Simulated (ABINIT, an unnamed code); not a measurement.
# A GW chain in ABINIT: GaP (F-43m), part 3 of 3

How does a plane-wave GW calculation on GaP (F-43m) run from the first input to the gap?

ABINIT 10.8.3.22 (patched build); PBE and many-body steps on it, plane waves. Known limits of the many-body steps: not at the basis limit; exchange with frozen shells missing; no spin-orbit coupling; coarse k mesh.

So far. Step 4 (Empty states on the mesh, 4×4×4 mesh, 110 bands): On this mesh the gap is 1.653 eV. Step 5 (Screening, 4×4×4 mesh, 100 bands, screening to 176.9 eV): Local fields lower ε∞ by 8 %. On a Γ-centred mesh this coarse the value itself is usually too large, while a short band sum pulls it down.

## Step 6: Self-energy, 4×4×4 mesh, 100 bands, screening to 176.9 eV

The self-energy is evaluated for the states that the input lists, and the levels follow from it, in one-shot runs by the linearised quasiparticle equation.

This step: G0W0 on PBE, plane waves, norm-conserving pseudopotentials.

run.abi reads:

```
acell 3*1.0 Angstrom
rprim 
  0.000000000000 2.725250000000 2.725250000000
  2.725250000000 0.000000000000 2.725250000000
  2.725250000000 2.725250000000 0.000000000000
ntypat 2
znucl 31 15
natom 2
typat 1 2
xred 
  0.000000000000 0.000000000000 0.000000000000
  0.250000000000 0.250000000000 0.250000000000
pp_dirpath "pseudos"
pseudos "Ga.upf, P.upf"
ecut 36
ngkpt 4 4 4
nshiftk 1
shiftk 0 0 0
kptopt 1
chksymbreak 0
istwfk *1
occopt 1
irdwfk 1
optdriver 4
nband 100
gwcalctyp 0
ecutsigx 36
symsigma 1
nkptgw 2
kptgw 
  0.0000000000 0.0000000000 0.0000000000
  0.5000000000 0.5000000000 0.0000000000
bdgw 
  7 13
  8 11
ecuteps 6.5
irdscr 1
ppmodel 1
indata_prefix "in"
outdata_prefix "out"
tmpdata_prefix "tmp"
```

On the command line:

```
> abinit run.abi > log
```

Numbers of over 12 decimals in the logs are rounded to 6 here.

Log:

```text
.Version 10.8.3.22 of ABINIT. v10.8.2 released Aug 2026.

 Symmetries : space group F-4 3 m (#216); Bravais cF (face-center cubic)
[... echo of the input left out ...]
== DATASET  1 ==================================================================
-   mpi_nproc: 1, omp_nthreads: -1 (-1 if OMP is not activated)

--- !DatasetInfo
iteration_state: {dtset: 1, }
dimensions: {natom: 2, nkpt: 8, mband: 100, nsppol: 1, nspinor: 1, nspden: 1, mpw: 2832, }
cutoff_energies: {ecut:  36.0, pawecutdg:  -1.0, }
electrons: {nelect:   1.80000000E+01, charge:   0.00000000E+00, occopt:   1.00000000E+00, tsmear:   1.00000000E-02, }

 SIGMA: Calculation of the GW corrections

 Based on a program developped by R.W. Godby, V. Olevano, G. Onida, and L. Reining.
 Incorporated in ABINIT by V. Olevano, G.-M. Rignanese, and M. Torrent.
.Using double precision arithmetic ; gwpc =  8

[... cell and pseudopotentials left out ...]
--------------------------------------------------------------------------------

 ==== K-mesh for the wavefunctions ====
 Number of points in the irreducible wedge :     8
[... list of points left out ...]
 Together with 24 symmetry operations and time-reversal symmetry
 yields    64 points in the full Brillouin Zone.

 ==== Q-mesh for screening function ====
 Number of points in the irreducible wedge :     8
[... list of points left out ...]
 Together with 24 symmetry operations and time-reversal symmetry
 yields    64 points in the full Brillouin Zone.

 vcoul_init : cutoff-mode = AUXILIARY_FUNCTION
 q-points for optical limit:   1
     1)      0.000010    0.000020    0.000030
 setmesh: FFT mesh size selected  =    40x   40x   40
          total number of points  =        64000

 Number of electrons calculated from density =   18.0000; Expected =   18.0000
 average of density, n =  0.065891
 r_s =    1.5359
 omega_plasma =   24.7610 [eV]

 === KS Band Gaps ===
  >>>> For spin  1
   Minimum direct gap =   1.8169 [eV], located at k-point      :   0.0000  0.0000  0.0000
   Fundamental gap    =   1.6526 [eV], Top of valence bands at :   0.0000  0.0000  0.0000
                                       Bottom of conduction at :   0.5000  0.5000  0.0000
 SIGMA fundamental parameters:
 PLASMON POLE MODEL  1
 number of plane-waves for SigmaX                 2741
 number of plane-waves for SigmaC and W            181
 number of plane-waves for wavefunctions          2741
 number of bands                                   100
 number of independent spin polarizations            1
 number of spinorial components                      1
 number of k-points in IBZ                           8
 number of q-points in IBZ                           8
 number of symmetry operations                      24
 number of k-points in BZ                           64
 number of q-points in BZ                           64
 number of frequencies for dSigma/dE                 9
 frequency step for dSigma/dE [eV]                0.25
 number of omega for Sigma on real axis              0
 max omega for Sigma on real axis  [eV]           0.00
 zcut for avoiding poles [eV]                     0.10

 EPSILON^-1 parameters (SCR file):
 dimension of the eps^-1 matrix on file            181
 dimension of the eps^-1 matrix used               181
 number of plane-waves for wavefunctions          2741
 number of bands                                   100
 number of q-points in IBZ                           8
 number of frequencies                               2
 number of real frequencies                          1
 number of imag frequencies                          1

 matrix elements of self-energy operator (all in [eV])

 Perturbative Calculation

--- !SelfEnergy_ee
iteration_state: {dtset: 1, }
kpoint     : [   0.000,    0.000,    0.000, ]
spin       : 1
KS_gap     :    1.817
QP_gap     :    2.335
Delta_QP_KS:    0.518
data: !SigmaeeData |
     Band     E0 <VxcDFT>   SigX SigC(E0)      Z dSigC/dE  Sig(E)    E-E0       E
        7   4.357 -12.838 -14.651   1.222   0.781  -0.280 -13.299  -0.461   3.896
        8   4.357 -12.838 -14.651   1.222   0.781  -0.280 -13.299  -0.461   3.896
        9   4.357 -12.838 -14.651   1.222   0.781  -0.280 -13.299  -0.461   3.896
       10   6.174 -12.306  -7.906  -4.328   0.786  -0.272 -12.249   0.056   6.231
       11   8.244 -10.862  -6.778  -4.132   0.791  -0.264 -10.900  -0.038   8.206
       12   8.244 -10.862  -6.778  -4.132   0.791  -0.264 -10.900  -0.038   8.206
       13   8.244 -10.862  -6.778  -4.132   0.791  -0.264 -10.900  -0.038   8.206

--- !SelfEnergy_ee
iteration_state: {dtset: 1, }
kpoint     : [   0.500,    0.500,    0.000, ]
spin       : 1
KS_gap     :    4.335
QP_gap     :    5.139
Delta_QP_KS:    0.804
data: !SigmaeeData |
     Band     E0 <VxcDFT>   SigX SigC(E0)      Z dSigC/dE  Sig(E)    E-E0       E
        8   1.674 -11.507 -14.675   2.126   0.771  -0.297 -12.311  -0.803   0.871
        9   1.674 -11.507 -14.675   2.126   0.771  -0.297 -12.311  -0.803   0.871
       10   6.010  -9.355  -5.501  -3.853   0.807  -0.239  -9.354   0.000   6.010
       11   6.179 -10.511  -6.390  -3.965   0.799  -0.252 -10.386   0.125   6.304

== END DATASET(S) ==============================================================
================================================================================

 -outvars: echo values of variables after computation  --------
           etotal      0.0000000000E+00
            nband         100
             nkpt           8
          spgroup         216
 [... the other variables as echoed above ...]

 Calculation completed.
```

This step gave:

- G0W0 gap on the points computed: 2.114 eV
- starting gap on the mesh: 1.653 eV
- k of the valence top: 0, 0, 0
- k of the conduction bottom: 0.5, 0.5, 0
- Z at the valence top: 0.781
- Z at the conduction bottom: 0.807
- least direct G0W0 gap on the computed points: 2.335 eV

The gap on the mesh goes from 1.65 eV to 2.11 eV, a correction of +0.46 eV.

Limits: finite bands, cutoff and mesh; exchange with frozen shells missing; no spin-orbit coupling; coarse k mesh. v1 is the top filled band, c1 the lowest empty one. The levels before and after the correction (eV, zero at the valence-band top of each column):

```csv
,conduction bottom,valence top
Kohn-Sham,1.65,0.00
G0W0,2.11,0.00
```

```csv
,level,energy (eV)
Kohn-Sham,Γ v3-v1,0.000
Kohn-Sham,Γ c1,1.817
Kohn-Sham,Γ c2-c4,3.887
Kohn-Sham,(0.5 0.5 0) v2-v1,-2.683
Kohn-Sham,(0.5 0.5 0) c1,1.653
Kohn-Sham,(0.5 0.5 0) c2,1.822
G0W0,Γ v3-v1,0.000
G0W0,Γ c1,2.335
G0W0,Γ c2-c4,4.310
G0W0,(0.5 0.5 0) v2-v1,-3.025
G0W0,(0.5 0.5 0) c1,2.114
G0W0,(0.5 0.5 0) c2,2.408
```

## Step 8: Results

```json
{"PBE gap": "1.59 eV, indirect", "G0W0 gap on the mesh": "2.11 eV", "G0W0 gap over the zone (rigid shift)": "2.05 eV", "GW settings": "4×4×4 mesh, 100 bands, screening to 176.9 eV, Godby-Needs plasmon pole", "known limits": "not at the basis limit; exchange with frozen shells missing; no spin-orbit coupling; coarse k mesh"}
```

In words: G0W0 moves the gap on the mesh from 1.65 eV to 2.11 eV (+0.46 eV), with Z of 0.78 and 0.81 at the edges. The mesh misses the band edges by 0.06 eV in all; a rigid shift gives 2.05 eV for the zone. Local fields lower the RPA ε∞ on this mesh from 19.58 to 18.04; a Γ-centred mesh this coarse tends to raise both, most where the direct gap is narrow, while a short band sum lowers them. Only 2 of the mesh's irreducible points were corrected, so a valley elsewhere could overtake. Against experiment, by G0W0@PBE: the gap of 2.05 eV lies −0.20 eV from the measured 2.25 ± 0.04 eV (indirect, 300 K, on Si, 2020). The calculation has static nuclei and no excitons; a measured gap holds zero-point and thermal motion, which mostly lowers it. Bands and cutoff are finite, so the gap is not at the basis limit. The miss can reach some tenths of an eV and take either sign; the mesh is an error of its own. In the G0W0 run levels were corrected at 2 k points alone, so a gap called «on the mesh» is the least over those, and an edge elsewhere would be missed. A denser mesh or path gives a starting gap of 1.59 eV: the GW mesh misses a band edge, so its gaps are not the fundamental one. The 4×4×4 mesh is coarse for this cell, which bears on the long-range parts of exchange and screening. The norm-conserving file of at least one element keeps a d shell over frozen s and p shells of the same row. Exchange with those shells is missing from the self-energy, an error of 0.3 to 0.9 eV in cases checked, whose sign depends on which edge lies on those atoms. The many-body steps are scalar-relativistic: spin-orbit coupling is not in them.

[Paths, hosts, dates, memory and timing lines, banners, echoed tables and standing remarks are left out of the program output.]

[Logs are printed without paths, hosts, clocks, repeated set-up lines and the standing remarks that a program may print on its own settings, such as how far it seeks lower states.]

[Runs of the session that timed out or met a known fault of the program may be left out.]

[Hosts, paths, dates, database ids (printed as entryN), source tags and the programs' standing remarks are cut or masked in the printed files.]

[G0W0 gaps are taken among the corrected bands and points alone; a level outside them can change the order at an edge.]

[Where the unnamed code stands beside ABINIT at settings called matched, ABINIT's density can come from a denser mesh and the files from another edition; pairs whose starting gaps differed by over 0.03 eV were left out, so agreement reads better than it is.]
